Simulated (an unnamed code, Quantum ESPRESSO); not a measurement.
# Be2C (Fm-3m): converging a phonon run

Which settings are enough for the phonons of Be2C (Fm-3m)?

Method: DFT LDA, scalar-relativistic, plane waves, GBRV ultrasoft pseudopotentials, in Quantum ESPRESSO 7.5.

The database entry behind the starting cell differs from later determinations by our own check (0.1 to 0.3 % short, probably kX units), so it need not match the best structure at ambient conditions.

### 1. Starting point

It takes space group Fm-3m (No. 225, cubic). Conventional cell: a = 4.330 Å, b = 4.330 Å, c = 4.330 Å, α = 90.00°, β = 90.00°, γ = 90.00°. Nearest to Be lie 4 C at 1.87 Å. C has 8 Be at 1.87 Å nearest. Farther neighbours are not listed.

### 2. A first look

A cheap run with smearing and empty bands tells whether the crystal has a gap, which decides between fixed occupations and smearing later on.

probe.in

```
&CONTROL
  calculation = 'scf'
  prefix      = 'x'
  outdir      = './tmp'
  pseudo_dir  = './pseudo'
  tprnfor     = .true.
  tstress     = .true.
  verbosity   = 'high'
/
&SYSTEM
  ibrav       = 0
  nat         = 3
  ntyp        = 2
  ecutwfc     = 45.0
  ecutrho     = 270.0
  occupations = 'smearing'
  smearing    = 'gaussian'
  degauss     = 0.01
/
&ELECTRONS
  conv_thr         = 1.0d-07
  mixing_beta      = 0.7
  electron_maxstep = 100
/
ATOMIC_SPECIES
 Be      9.0122  Be.upf
 C      12.0110  C.upf
CELL_PARAMETERS angstrom
    -2.165000000    0.000000000    2.165000000
     0.000000000    2.165000000    2.165000000
    -2.165000000    2.165000000    0.000000000
ATOMIC_POSITIONS crystal
 Be     0.750000000   0.750000000   0.750000000
 Be     0.250000000   0.250000000   0.250000000
 C      0.000000000   0.000000000   0.000000000
K_POINTS automatic
 8 8 8 0 0 0
```

The run is started by

```sh
OMP_NUM_THREADS=1 mpirun -n 4 pw.x -nk 4 -in probe.in > probe.out
```

What it wrote:

```text
[banners, grids, parts of the stress and lines that vanish by symmetry left out]
Program PWSCF v.7.5
     Message from routine setup:
     using ibrav=0 with symmetry is DISCOURAGED, use correct ibrav instead
[...]
kinetic-energy cutoff     =      45.0000  Ry
     charge density cutoff     =     270.0000  Ry
     scf convergence threshold =      1.0E-07
[...]
Exchange-correlation= SLA  PZ   NOGX NOGC
                           (   1   1   0   0   0   0   0)
[...]
48 Sym. Ops., with inversion, found
[...]
(     0          1          0      )
                  (     0          0          1      )
[...]
(  0.0000000  1.0000000  0.0000000 )
                  ( -0.0000000 -0.0000000  1.0000000 )
[...]
(     1          0         -1      )
                  (     0          0         -1      )
[...]
(     0          1         -1      )
                  (     0          1          0      )
[...]
( -1.0000000  0.0000000  0.0000000 )
                  (  0.0000000  1.0000000 -0.0000000 )
[...]
number of k points=    29  Gaussian smearing, width (Ry)=  0.0100
[...]
End of self-consistent calculation
[...]
the Fermi energy is    10.4492 ev
!    total energy              =     -67.58149012 Ry
[...]
convergence has been achieved in   8 iterations
[...]
atom    1 type  1   force =     0.00000000    0.00000000   -0.00000000
     atom    2 type  1   force =    -0.00000000   -0.00000000    0.00000000
     atom    3 type  2   force =    -0.00000000   -0.00000000   -0.00000000
[...]
Total force =     0.000000     Total SCF correction =     0.000000
[...]
total   stress  (Ry/bohr**3)                   (kbar)     P=      -85.33
[...]
XML data file, charge density, pseudopotentials, collected wavefunctions

   JOB DONE.
```

Elapsed: 1.8 s, on 4 MPI ranks of Arm Neoverse V1, shared host; 6.8 s of CPU time.

Read from the output:

* volume per atom: 6.765 Å³
* pressure: -8.533 GPa
* gap on the k-mesh: 1.182 eV

A gap of 1.2 eV opens on this mesh, so the crystal is taken as an insulator; the start stands at -8.5 GPa.

### 3. Relaxation

Frequencies change by per cents with a per cent of volume, so the structure is first brought to rest at this level of theory.

relax.in

```
&CONTROL
  calculation   = 'vc-relax'
  prefix        = 'x'
  outdir        = './tmp'
  pseudo_dir    = './pseudo'
  tprnfor       = .true.
  tstress       = .true.
  forc_conv_thr = 2.0d-05
  etot_conv_thr = 1.0d-07
  nstep         = 40
/
&SYSTEM
  ibrav       = 0
  nat         = 3
  ntyp        = 2
  ecutwfc     = 45.0
  ecutrho     = 270.0
  occupations = 'fixed'
  nbnd        = 8
/
&ELECTRONS
  conv_thr         = 1.0d-11
  mixing_beta      = 0.7
  electron_maxstep = 100
/
&IONS
/
&CELL
  press_conv_thr = 0.1
/
ATOMIC_SPECIES
 Be      9.0122  Be.upf
 C      12.0110  C.upf
CELL_PARAMETERS angstrom
    -2.165000000    0.000000000    2.165000000
     0.000000000    2.165000000    2.165000000
    -2.165000000    2.165000000    0.000000000
ATOMIC_POSITIONS crystal
 Be     0.750000000   0.750000000   0.750000000
 Be     0.250000000   0.250000000   0.250000000
 C      0.000000000   0.000000000   0.000000000
K_POINTS automatic
 10 10 10 0 0 0
```

The run is started by

```sh
OMP_NUM_THREADS=1 mpirun -n 4 pw.x -nk 4 -in relax.in > relax.out
```

What it wrote:

```text
[banners, grids, parts of the stress and lines that vanish by symmetry left out]
[banner, memory and clock lines left out]
Program PWSCF v.7.5

[...]
kinetic-energy cutoff     =      45.0000  Ry
     charge density cutoff     =     270.0000  Ry
     scf convergence threshold =      1.0E-11
[...]
energy convergence thresh.=      1.0E-07
     force convergence thresh. =      2.0E-05
     press convergence thresh. =      1.0E-01
     Exchange-correlation= SLA  PZ   NOGX NOGC
                           (   1   1   0   0   0   0   0)
[...]
48 Sym. Ops., with inversion, found
[...]
number of k points=    47
[...]
End of self-consistent calculation
[...]
highest occupied, lowest unoccupied level (ev):     9.8240   11.0070
!    total energy              =     -67.58151772 Ry
[...]
convergence has been achieved in  14 iterations
[...]
atom    1 type  1   force =    -0.00000000   -0.00000000    0.00000000
     atom    2 type  1   force =     0.00000000    0.00000000   -0.00000000
     atom    3 type  2   force =     0.00000000   -0.00000000    0.00000000
     Total force =     0.000000     Total SCF correction =     0.000000
[...]
total   stress  (Ry/bohr**3)                   (kbar)     P=      -85.44
[...]
number of bfgs steps    =   0
[...]
CELL_PARAMETERS (angstrom)
[...]
ATOMIC_POSITIONS (crystal)
Be               0.7500000000        0.7500000000        0.7500000000
Be               0.2500000000        0.2500000000        0.2500000000
C                0.0000000000        0.0000000000       -0.0000000000
[...]
New effective cutoffs (rho, wfc):  276.86   46.31
[...]
End of self-consistent calculation
[...]
highest occupied, lowest unoccupied level (ev):    10.3564   11.5621
!    total energy              =     -67.58320630 Ry
[...]
convergence has been achieved in  12 iterations
[...]
atom    1 type  1   force =    -0.00000000   -0.00000000   -0.00000000
     atom    2 type  1   force =    -0.00000000   -0.00000000   -0.00000000
     atom    3 type  2   force =    -0.00000000   -0.00000000   -0.00000000
     Total force =     0.000000     Total SCF correction =     0.000000
[...]
total   stress  (Ry/bohr**3)                   (kbar)     P=        3.62
[...]
number of bfgs steps    =   1
[...]
CELL_PARAMETERS (angstrom)
[...]
ATOMIC_POSITIONS (crystal)
Be               0.7500000000        0.7500000000        0.7500000000
[...]
New effective cutoffs (rho, wfc):  276.53   46.26
[...]
End of self-consistent calculation
[...]
highest occupied, lowest unoccupied level (ev):    10.3348   11.5396
!    total energy              =     -67.58320897 Ry
[...]
convergence has been achieved in   9 iterations
[...]
atom    1 type  1   force =     0.00000000    0.00000000   -0.00000000
     atom    2 type  1   force =     0.00000000    0.00000000   -0.00000000
     atom    3 type  2   force =     0.00000000    0.00000000    0.00000000
     Total force =     0.000000     Total SCF correction =     0.000000
[...]
total   stress  (Ry/bohr**3)                   (kbar)     P=       -0.19
[...]
number of bfgs steps    =   2
[...]
small trust_radius: resetting bfgs history
[...]
CELL_PARAMETERS (angstrom)
[...]
ATOMIC_POSITIONS (crystal)
[...]
New effective cutoffs (rho, wfc):  276.55   46.26
[...]
End of self-consistent calculation
[...]
highest occupied, lowest unoccupied level (ev):    10.3360   11.5409
!    total energy              =     -67.58320898 Ry
[...]
convergence has been achieved in   7 iterations
[...]
atom    1 type  1   force =     0.00000000    0.00000000    0.00000000
     atom    2 type  1   force =    -0.00000000    0.00000000   -0.00000000
     atom    3 type  2   force =     0.00000000    0.00000000    0.00000000
     Total force =     0.000000     Total SCF correction =     0.000000
[...]
total   stress  (Ry/bohr**3)                   (kbar)     P=        0.02
[...]
bfgs converged in   4 scf cycles and   3 bfgs steps
[...]
End of BFGS Geometry Optimization
     Final enthalpy           =     -67.5832089774 Ry
     File ./tmp/x.bfgs deleted, as requested
[...]
CELL_PARAMETERS (angstrom)
[...]
ATOMIC_POSITIONS (crystal)
[...]
Be               0.2500000000        0.2500000000        0.2500000000
C                0.0000000000       -0.0000000000       -0.0000000000
[...]
Final scf calculation at the relaxed structure.
[...]
kinetic-energy cutoff     =      45.0000  Ry
     charge density cutoff     =     270.0000  Ry
     scf convergence threshold =      1.0E-13
[...]
press convergence thresh. =      1.0E-01
     Exchange-correlation= SLA  PZ   NOGX NOGC
                           (   1   1   0   0   0   0   0)
[...]
48 Sym. Ops., with inversion, found
[...]
number of k points=    47
[...]
c_bands:  1 eigenvalues not converged
[...]
End of self-consistent calculation
[...]
highest occupied, lowest unoccupied level (ev):    10.3365   11.5409
!    total energy              =     -67.58314164 Ry
[...]
convergence has been achieved in  14 iterations
[...]
atom    1 type  1   force =    -0.00000000    0.00000000   -0.00000000
     atom    2 type  1   force =     0.00000000   -0.00000000    0.00000000
     atom    3 type  2   force =     0.00000000    0.00000000   -0.00000000
     Total force =     0.000000     Total SCF correction =     0.000000
[...]
total   stress  (Ry/bohr**3)                   (kbar)     P=       -0.55
[...]
XML data file, charge density, pseudopotentials, collected wavefunctions
```

It took 8.2 s on 4 MPI ranks; 33 s of CPU time.

The steps of the relaxation:

```
step  energy less that of the first step (eV)  largest force (eV/Å)  pressure (GPa)  volume (Å³)
   1                                   0.0000                0.0000           -8.54        20.30
   2                                  -0.0230                0.0000            0.36        19.42
   3                                  -0.0230                0.0000           -0.02        19.46
   4                                  -0.0230                0.0000            0.00        19.46
   5                                  -0.0221                0.0000           -0.06        19.46
```

```
conventional cell, symmetrised  before  after  change
                         a (Å)   4.330  4.269  -1.4 %
                         b (Å)   4.330  4.269  -1.4 %
                         c (Å)   4.330  4.269  -1.4 %
              volume (Å³/atom)    6.77   6.49  -4.1 %
```

The relaxed structure:

```
Be C
1.0
    -2.13474    0.00000    2.13474
     0.00000    2.13474    2.13474
    -2.13474    2.13474    0.00000
Be C
2 1
Direct
  0.75000 0.75000 0.75000
  0.25000 0.25000 0.25000
  0.00000 0.00000 0.00000
```

The last row of the table of steps is pw.x's closing run on a basis chosen anew for the final cell, so its energy can jump.

Numbers from this step:

```
volume per atom   : 6.485 Å³
pressure          : -0.05500 GPa
gap on the k-mesh : 1.204 eV
```

The volume changes by -4.1 % from the cell with which this run began.

### 4. Ground state

The response is built on this ground state, so it is converged far tighter than an energy would need. With a gap, occupations are fixed, which also allows the response to an electric field.

scf.in

```
&CONTROL
  calculation = 'scf'
  prefix      = 'x'
  outdir      = './tmp'
  pseudo_dir  = './pseudo'
  tprnfor     = .true.
  tstress     = .true.
/
&SYSTEM
  ibrav       = 0
  nat         = 3
  ntyp        = 2
  ecutwfc     = 45.0
  ecutrho     = 270.0
  occupations = 'fixed'
  nbnd        = 8
/
&ELECTRONS
  conv_thr         = 1.0d-12
  mixing_beta      = 0.7
  electron_maxstep = 100
/
ATOMIC_SPECIES
 Be      9.0122  Be.upf
 C      12.0110  C.upf
CELL_PARAMETERS angstrom
    -2.134737624    0.000000000    2.134737624
     0.000000000    2.134737624    2.134737624
    -2.134737624    2.134737624    0.000000000
ATOMIC_POSITIONS crystal
 Be     0.750000000   0.750000000   0.750000000
 Be     0.250000000   0.250000000   0.250000000
 C      0.000000000   0.000000000   0.000000000
K_POINTS automatic
 12 12 12 0 0 0
```

The run is started by

```sh
OMP_NUM_THREADS=1 mpirun -n 4 pw.x -nk 4 -in scf.in > scf.out
```

What it wrote:

```text
[banners, grids, parts of the stress and lines that vanish by symmetry left out]
[banner, memory and clock lines left out]
Program PWSCF v.7.5

[...]
kinetic-energy cutoff     =      45.0000  Ry
     charge density cutoff     =     270.0000  Ry
     scf convergence threshold =      1.0E-12
[...]
Exchange-correlation= SLA  PZ   NOGX NOGC
                           (   1   1   0   0   0   0   0)
[...]
48 Sym. Ops., with inversion, found
[...]
number of k points=    72
[...]
End of self-consistent calculation
[...]
highest occupied, lowest unoccupied level (ev):    10.3365   11.5408
!    total energy              =     -67.58314388 Ry
[...]
convergence has been achieved in  14 iterations
[...]
atom    1 type  1   force =    -0.00000000   -0.00000000   -0.00000000
     atom    2 type  1   force =    -0.00000000   -0.00000000    0.00000000
     atom    3 type  2   force =    -0.00000000    0.00000000   -0.00000000
     Total force =     0.000000     Total SCF correction =     0.000000
[...]
total   stress  (Ry/bohr**3)                   (kbar)     P=       -0.55
[...]
XML data file, charge density, pseudopotentials, collected wavefunctions
```

Wall time 3.4 s (4 MPI ranks).

The cell stands at -0.055 GPa, close enough for phonons.

(Part 1 of 5 ends here.)

[Host names and launcher messages were left out of these logs when they were recorded.]

[Logs are printed without paths, hosts, clocks, repeated set-up lines and the standing remarks that a program may print on its own settings, such as how far it seeks lower states.]

[Hosts, paths, dates, database ids (printed as entryN), source tags and the programs' standing remarks are cut or masked in the printed files.]
